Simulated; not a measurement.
# TiS2 (P-3m1) under uniaxial strain along c, part 2 of 3

Aim: how do the optical modes of TiS2 (P-3m1) shift and split under this strain?

DFT PBE+D3(BJ), scalar-relativistic, plane waves, PAW; PAW set soft_1.

So far: The starting structure; Bringing the structure to rest.

The database entry behind the starting cell is an old determination (1949), so it need not match the best structure at ambient conditions.

## 3. Tight relaxation

Phonons need small forces and stress, so the relaxation is finished with tight tolerances on 15×15×8 k points.

Input file input.yaml:

```yaml
crystal:
  lattice:
    - [3.3603863725, 0.0, 0.0]
    - [-1.6801931862, 2.9101799651, 0.0]
    - [0.0, 0.0, 5.5204162119]
  atoms:
    - { symbol: S, position: [0.3333333333, 0.6666666667, 0.2586673041] }
    - { symbol: S, position: [0.6666666667, 0.3333333333, 0.7413326959] }
    - { symbol: Ti, position: [0.0, 0.0, 0.0] }
kpoints:
  mp_grid: { grid: [15, 15, 8] }
hamiltonian:
  xc: pbe
  dispersion: d3bj
  pseudopotentials: { kind: paw, paw: { folder: soft_1 } }
scf:
  occupations: { method: methfessel_paxton, width: 0.2 }
output:
  forces: true
  stress: true
  eigenvalues: true
relax:
  adjacent_minimum: "off"
  f_tol: 0.001
  max_steps: 60
  cell: { stress_tol: 0.01 }
```

Command:

```console
$ dft run input.yaml --threads 4 --pin off --max-ram 10240MiB --backend cpu --events-out ev --progress --plain --runs-dir out
```

Numbers of over 12 decimals in the logs are rounded to 6 here.

What it wrote:

```text
[...]
Crystal: 3 atoms, lattice volume = 53.986 Å³
Basis set: ecut = 420 eV, 1099 PW (Γ), exchange–correlation on 48×48×80 points (8 copies of the dense FFT grid, shifted against one another)
Bands: 16, of which v1, the nominal top of the filled ones, is band 12 counted from 1 (11 counted from 0)
Symmetry: 12 space group operations
[...]
k-points: 192 of 1800
[...]
--- Relaxed structure (3 steps of the walk, 3 accepted, 1 SCFs on fresh bases) ---
[...]
cell:  # Å, volume = 54.0182 Å³
    - [3.360558, -2.8868998819205415e-11, 1.0169929143463397e-19]
    - [-1.680279, 2.910329, 0]
    - [1.6707079333890496e-19, 0, 5.523144]
  atoms:
    - { symbol: S, position: [0.333333, 0.666667, 0.258519] }
    - { symbol: S, position: [0.666667, 0.333333, 0.741481] }
    - { symbol: Ti, position: [0, 0, 0] }
[key lines of the parts left out:]
SCF converged after 7 iterations
Free energy (F): -4308.842336 eV
Fermi energy:    8.634767 eV
P = ⅓ Tr σ = 0.0020 GPa (0.020 kbar)
```

Run time: 34 s. Hardware: 4 threads of Intel Xeon at 2.50GHz (Skylake/Cascade Lake), shared host; peak memory 0.51 GiB.

Little changed from the start: no atom moved by 0.005 Å and no cell edge by 0.1 %.

This step gave:

* pressure: 0.001986 GPa
* volume per atom: 18.01 Å³

The largest force component left is 0.32 meV/Å and the pressure is 0.002 GPa, within the tolerances set. The cell now holds 18.01 Å³/atom.

## 4. Modes at rest

Phonons follow from the second derivative of the energy, found here by linear response.

The modes at rest are the reference of the series.

input.yaml, the sections that differ from step 3:

```yaml
crystal:
  lattice:
    - [3.3605581282, 0.0, 0.0]
    - [-1.6802790641, 2.9103287099, 0.0]
    - [0.0, 0.0, 5.5231437329]
  atoms:
    - { symbol: S, position: [0.3333333333, 0.6666666667, 0.2585193896] }
    - { symbol: S, position: [0.6666666667, 0.3333333333, 0.7414806104] }
    - { symbol: Ti, position: [0.0, 0.0, 0.0] }
output:
  eigenvalues: true
phonons:
  method: dfpt
# kpoints, hamiltonian, scf: as in step 3
# relax: removed
```

What it wrote:

```text
[...]
Crystal: 3 atoms, lattice volume = 54.018 Å³
Basis set: ecut = 420 eV, 1099 PW (Γ), exchange–correlation on 48×48×80 points (8 copies of the dense FFT grid, shifted against one another)
Bands: 16, of which v1, the nominal top of the filled ones, is band 12 counted from 1 (11 counted from 0)
Symmetry: 12 space group operations
k-points: 488 of 1800 (irreducible under 2 space group operations, time reversal used)
[...]
SCF iter   1: F=—  HF=-4310.601457 eV  |F-HF|=—  |Δ(HF+E_count)|=         —  Δρ=9.22e-2  dr2=1.42e1  ethr=3.10e-3  ⟨swp⟩=5.5  Hψ=42134  notcnv=0
[...]
SCF iter  12: F=-4308.842336 eV  HF=-4308.842336 eV  |F-HF|=5.46e-12  |Δ(HF+E_count)|=  4.64e-11  S|Δr|=    0.00e0  Δρ=6.41e-8  dr2=2.51e-12  ethr=1.00e-12  ⟨swp⟩=7.2  Hψ=36631  notcnv=0
the search or the solves at the SCF's close seem to have found levels that the self-consistency loop had missed (the run counts 12). By its estimate they hold under 1e-12 electrons; where the run keeps them, the occupations were computed again with them
SCF 1 converged in 12 iterations: F = -4308.842336 eV  dr2 = 2.51e-12
[...]
DFPT response loops at Γ: preconditioner auto → Kerker (q_TF=auto, 2.383 Å⁻¹) (partly filled bands, converged f_vac=0.003); β = 1.00, the filter's whole step (`scf.mixing.beta` (0.50) is not read by the response loops under this deck's `scf.mixing.preconditioner`; to damp them name `kerker` or `kerker_dos`, under which they read `scf.mixing.beta`, and type it under 1.00, their step now; both keys bind the ground state too); Broyden in place of MSR1
SCF converged after 12 iterations
[...]
Free energy (F): -4308.842336 eV
[...]
Internal energy: -4308.844568 eV  (E = F + TS)
E sigma→0 (E₀):  -4308.842894 eV
Entropy (-TS):   0.002232 eV (0.744 meV/atom)
Fermi energy:    8.634767 eV
[...]
--- Band table (eV; the first three rows and the last of 488) ---
  k-point 0: bands = [... 8 lower, 5.8484, 8.7989, 8.7989, 8.8042, 9.1767, 9.1767, 9.5172, 12.1096]
  k-point 1: bands = [... 8 lower, 5.8576, 8.3146, 8.7584, 8.7584, 9.1738, 9.1738, 9.7828, 12.1723]
  k-point 2: bands = [... 8 lower, 5.8804, 7.4476, 8.6652, 8.6652, 9.1649, 9.1649, 10.0533, 12.3235]
  k-point 487: bands = [... 8 lower, 5.2357, 5.5626, 5.9951, 6.7982, 9.6563, 10.2994, 10.5446, 11.6213]
--- Phonons (Γ-DFPT): 4 representative perturbations + reference, on 488 of 1800 k-points (Σ response iterations 12) ---
  k mesh reduced under 2 symmetry operations, with k and −k counted as one. Each operation leaves every solved perturbation unchanged. A smaller set is not used because it would not reduce the number of displacements times k-points to solve
  ASR residual: 3.690e-5 → 0.000e0 eV/Å²; symmetrization residual: 8.188e-6 eV/Å²
  pairwise dispersion correction: d3bj (s6 = 1.0, s8 = 0.7875, a1 = 0.4289, a2_bohr = 4.4407), with the weights of each atom's references fixed at the reference crystal's, and the forces and stress that the weights' published response gives there kept as a pressure on the atom's counted neighbours (hamiltonian.dispersion)
  ASR residual per site (eV/Å²): 3.69e-5 3.69e-5 4.69e-6
  Γ frequencies (cm⁻¹): 0.00 0.00 0.00 168.01 168.01 243.05 243.05 341.87 380.39
  non-analytic LO–TO correction: not included (Born effective charges unavailable; polar crystals: no LO–TO splitting at Γ)
```

Run time: 2.3 min. Hardware: 4 threads; peak memory 1.5 GiB; 5.9 min of CPU time.

This step gave:

- sum-rule residual before enforcement: 3.69e-5 eV/Å²
- point group: -3m
- highest optical mode at the zone centre (no LO-TO term): 380.4 cm⁻¹
- lowest optical zone-centre mode: 168.0 cm⁻¹

Patterns of degenerate modes are one choice out of their space. Modes at Γ, with each element's share of the kinetic energy:

```
mode  frequency (cm⁻¹)  symmetry  S %  Ti %
   1               0.0  acoustic   57    43
   2               0.0  acoustic   57    43
   3               0.0  acoustic   57    43
   4             168.0        Eu   43    57
   5             168.0        Eu   43    57
   6             243.1        Eg  100     0
   7             243.1        Eg  100     0
   8             341.9       A1g  100     0
   9             380.4       A2u   43    57
```

Displacements in mode 4 (168.0 cm⁻¹), the largest set to 1:
```
S1   0.08 -0.75  0.00
S2   0.08 -0.75  0.00
Ti3 -0.11  1.00  0.00
```

Displacements in mode 9 (380.4 cm⁻¹), the largest set to 1:
```
S1   0.00  0.00 -0.75
S2   0.00  0.00 -0.75
Ti3  0.00  0.00  1.00
```

Before it was imposed, the acoustic sum rule was missed by 3.7e-5 eV/Å². Small misses are needed for a sound result but don't prove that mesh and cutoff are converged. The lowest optical mode is real, 168 cm⁻¹.

## 5. Relaxation of a member: uniaxial strain of +4 % along c

The cell takes a uniaxial strain of +4 % along c. The strained length and the angles are held, while the rest of the cell and the atoms relax.

input.yaml, the sections that differ from step 4:

```yaml
crystal:
  lattice:
    - [3.3555299473, 0.0, 0.0]
    - [-1.6777649736, 2.9059741775, 0.0]
    - [0.0, 0.0, 5.7440694821]
  atoms:
    - { symbol: S, position: [0.3333333334, 0.6666666666, 0.2523333776] }
    - { symbol: S, position: [0.6666666666, 0.3333333334, 0.7476666224] }
    - { symbol: Ti, position: [0.0, 0.0, 0.0] }
output:
  forces: true
  stress: true
  eigenvalues: true
relax:
  adjacent_minimum: "off"
  f_tol: 0.001
  max_steps: 60
  cell: { stress_tol: 0.01, fix: [c, angles] }
# kpoints, hamiltonian, scf: as in step 4
# phonons: removed
```

What it wrote:

```text
[...]
--- Relaxed structure (4 steps of the walk, 4 accepted, 1 SCFs on fresh bases) ---
[...]
cell:  # Å, volume = 55.9719 Å³
    - [3.354363, -2.8857541932272016e-11, 0]
    - [-1.677181, 2.904963, 0]
    - [0, 0, 5.7440694821]
  atoms:
    - { symbol: S, position: [0.333333, 0.666667, 0.250228] }
    - { symbol: S, position: [0.666667, 0.333333, 0.749772] }
    - { symbol: Ti, position: [0, 0, 0] }
[key lines of the parts left out:]
SCF converged after 8 iterations
Free energy (F): -4308.830764 eV
Fermi energy:    8.078764 eV
P = ⅓ Tr σ = -0.5083 GPa (-5.083 kbar)
```

Wall time 71 s (4 threads); peak memory 0.72 GiB.

The steps of the relaxation:

```
step  energy less that of the first step (eV)  largest force component (eV/Å)  pressure (GPa)  volume (Å³)
   1                                   0.0000                          0.1651           -1.38        56.01
   2                                  -0.0013                          0.0590           -0.52        56.28
   3                                  -0.0021                          0.0018           -0.54        56.00
   4                                  -0.0021                          0.0002           -0.51        55.97
  5*                                  -0.0021                          0.0002           -0.51        55.97
```

Relaxation steps marked * repeat the geometry before them on a plane-wave basis chosen anew for their cell, so energy and pressure can jump there.

```
conventional cell, symmetrised  before  after  change
                         a (Å)   3.356  3.354  -0.0 %
                         b (Å)   3.356  3.354  -0.0 %
                         c (Å)   5.744  5.744  -0.0 %
              volume (Å³/atom)   18.67  18.66  -0.1 %
```

The atoms that moved most (Å, as changes of fractional coordinates times the final cell):

```
atom     dx     dy      dz  length
  S2  0.000  0.000   0.012   0.012
  S1  0.000  0.000  -0.012   0.012
```

The relaxed structure:

```xyz
3
Lattice="3.3544 0.0000 0.0000 -1.6772 2.9050 0.0000 0.0000 0.0000 5.7441" Properties=species:S:1:pos:R:3 pbc="T T T"
S     0.0000    1.9366    1.4373
S     1.6772    0.9683    4.3067
Ti    0.0000    0.0000    0.0000
```

This step gave:

* pressure: -0.5083 GPa
* volume per atom: 18.66 Å³

The largest force component left is 0.16 meV/Å.

## 6. Modes of this member: uniaxial strain of +4 % along c

The zone-centre modes follow for uniaxial strain of +4 % along c.

input.yaml, the sections that differ from step 5:

```yaml
crystal:
  lattice:
    - [3.354362791, 0.0, 0.0]
    - [-1.6771813955, 2.9049633906, 0.0]
    - [0.0, 0.0, 5.7440694821]
  atoms:
    - { symbol: S, position: [0.3333333344, 0.6666666656, 0.2502280974] }
    - { symbol: S, position: [0.6666666656, 0.3333333344, 0.7497719026] }
    - { symbol: Ti, position: [0.0, 0.0, 0.0] }
output:
  eigenvalues: true
phonons:
  method: dfpt
# kpoints, hamiltonian, scf: as in step 5
# relax: removed
```

What it wrote:

```text
[...]
Crystal: 3 atoms, lattice volume = 55.972 Å³
Basis set: ecut = 420 eV, 1123 PW (Γ), exchange–correlation on 48×48×80 points (8 copies of the dense FFT grid, shifted against one another)
Bands: 16, of which v1, the nominal top of the filled ones, is band 12 counted from 1 (11 counted from 0)
Symmetry: 12 space group operations
k-points: 488 of 1800 (irreducible under 2 space group operations, time reversal used)
[...]
SCF iter   1: F=—  HF=-4310.629643 eV  |F-HF|=—  |Δ(HF+E_count)|=         —  Δρ=9.10e-2  dr2=1.47e1  ethr=3.10e-3  ⟨swp⟩=5.6  Hψ=42605  notcnv=0
[...]
SCF iter  12: F=-4308.830764 eV  HF=-4308.830764 eV  |F-HF|=8.19e-12  |Δ(HF+E_count)|=  8.55e-11  S|Δr|=    0.00e0  Δρ=8.93e-8  dr2=4.82e-12  ethr=1.00e-12  ⟨swp⟩=5.6  Hψ=41289  notcnv=0
[...]
SCF 1 converged in 12 iterations: F = -4308.830764 eV  dr2 = 4.82e-12
[...]
SCF converged after 12 iterations
[...]
Free energy (F): -4308.830764 eV
[...]
Internal energy: -4308.833005 eV  (E = F + TS)
E sigma→0 (E₀):  -4308.831324 eV
Entropy (-TS):   0.002241 eV (0.747 meV/atom)
Fermi energy:    8.078764 eV
[...]
--- Band table (eV; the first three rows and the last of 488) ---
  k-point 0: bands = [... 8 lower, 5.4010, 7.9670, 8.2960, 8.2960, 8.6560, 8.6560, 8.9552, 11.6664]
  k-point 1: bands = [... 8 lower, 5.4068, 7.5621, 8.2705, 8.2705, 8.6539, 8.6539, 9.1700, 11.7082]
  k-point 2: bands = [... 8 lower, 5.4209, 6.7902, 8.2109, 8.2109, 8.6484, 8.6484, 9.4348, 11.8091]
  k-point 487: bands = [... 8 lower, 4.8111, 5.1048, 5.4790, 6.2943, 9.1412, 9.7355, 10.0326, 11.0366]
[...]
ASR residual: 4.194e-5 → 0.000e0 eV/Å²; symmetrization residual: 4.502e-6 eV/Å²
[...]
ASR residual per site (eV/Å²): 4.19e-5 4.19e-5 3.14e-5
  Γ frequencies (cm⁻¹): 0.00 0.00 0.00 160.47 160.47 239.58 239.58 335.42 373.73
[...]
```

It took 98 s on 4 threads; peak memory 1.5 GiB.

This step gave:

* sum-rule residual before enforcement: 4.19e-5 eV/Å²
* highest optical mode at the zone centre (no LO-TO term): 373.7 cm⁻¹
* lowest optical zone-centre mode: 160.5 cm⁻¹

Patterns of degenerate modes are one choice out of their space. Modes at Γ, with each element's share of the kinetic energy:

```
mode  frequency (cm⁻¹)  symmetry  S %  Ti %
   1               0.0  acoustic   57    43
   2               0.0  acoustic   57    43
   3               0.0  acoustic   57    43
   4             160.5        Eu   43    57
   5             160.5        Eu   43    57
   6             239.6        Eg  100     0
   7             239.6        Eg  100     0
   8             335.4       A1g  100     0
   9             373.7       A2u   43    57
```

The lowest optical mode is real, 160 cm⁻¹, and the highest lies at 373.7 cm⁻¹.

## 7. A member of the series: uniaxial strain of -4 % along c

The cell takes a uniaxial strain of -4 % along c. The strained length and the angles are held, while the rest of the cell and the atoms relax.

input.yaml, the sections that differ from step 6:

```yaml
crystal:
  lattice:
    - [3.3687691094, 0.0, 0.0]
    - [-1.6843845547, 2.9174396282, 0.0]
    - [0.0, 0.0, 5.3022179837]
  atoms:
    - { symbol: S, position: [0.333333333, 0.666666667, 0.2642929963] }
    - { symbol: S, position: [0.666666667, 0.333333333, 0.7357070037] }
    - { symbol: Ti, position: [0.0, 0.0, 0.0] }
output:
  forces: true
  stress: true
  eigenvalues: true
relax:
  adjacent_minimum: "off"
  f_tol: 0.001
  max_steps: 60
  cell: { stress_tol: 0.01, fix: [c, angles] }
# kpoints, hamiltonian, scf: as in step 6
# phonons: removed
```

What it wrote:

```text
[...]
Crystal: 3 atoms, lattice volume = 52.111 Å³
Basis set: ecut = 420 eV, 1025 PW (Γ), exchange–correlation on 48×48×72 points (8 copies of the dense FFT grid, shifted against one another)
Bands: 16, of which v1, the nominal top of the filled ones, is band 12 counted from 1 (11 counted from 0)
Symmetry: 4 space group operations
k-points: 488 of 1800
[...]
--- Relaxed structure (4 steps of the walk, 4 accepted, 1 SCFs on fresh bases) ---
[...]
cell:  # Å, volume = 52.2248 Å³
    - [3.372440, -5.280673257641942e-19, 0]
    - [-1.686220, 2.920618, 0]
    - [0, 0, 5.3022179837]
  atoms:
    - { symbol: S, position: [0.333333, 0.666667, 0.266088] }
    - { symbol: S, position: [0.666667, 0.333333, 0.733912] }
    - { symbol: Ti, position: [0, 0, 0] }
[key lines of the parts left out:]
SCF converged after 7 iterations
Free energy (F): -4308.823364 eV
Fermi energy:    9.201445 eV
P = ⅓ Tr σ = 1.0321 GPa (10.321 kbar)
```

Run time: 63 s. Hardware: 4 threads; peak memory 0.71 GiB.

Relaxation path:

```
step  energy less that of the first step (eV)  largest force component (eV/Å)  pressure (GPa)  volume (Å³)
   1                                   0.0000                          0.1596            1.93        52.11
   2                                  -0.0014                          0.0498            1.09        52.01
   3                                  -0.0018                          0.0011            1.06        52.20
   4                                  -0.0018                          0.0003            1.03        52.22
  5*                                  -0.0018                          0.0002            1.03        52.22
```

Relaxation steps marked * repeat the geometry before them on a plane-wave basis chosen anew for their cell, so energy and pressure can jump there.

```
conventional cell, symmetrised  before  after  change
                         a (Å)   3.369  3.372  +0.1 %
                         b (Å)   3.369  3.372  +0.1 %
                         c (Å)   5.302  5.302  +0.0 %
              volume (Å³/atom)   17.37  17.41  +0.2 %
```

The relaxed structure:

```
S Ti
1.0
     3.37244    0.00000    0.00000
    -1.68622    2.92062    0.00000
     0.00000    0.00000    5.30222
S Ti
2 1
Cartesian
  0.0000 1.9471 1.4109
  1.6862 0.9735 3.8914
  0.0000 0.0000 0.0000
```

This step gave:

- pressure: 1.032 GPa
- volume per atom: 17.41 Å³

The largest force component left is 0.24 meV/Å.

[end of part 2 of 3]

[Logs are printed without paths, hosts, clocks, repeated set-up lines and the standing remarks that a program may print on its own settings, such as how far it seeks lower states.]

[Hosts, paths, dates, database ids (printed as entryN), source tags and the programs' standing remarks are cut or masked in the printed files.]
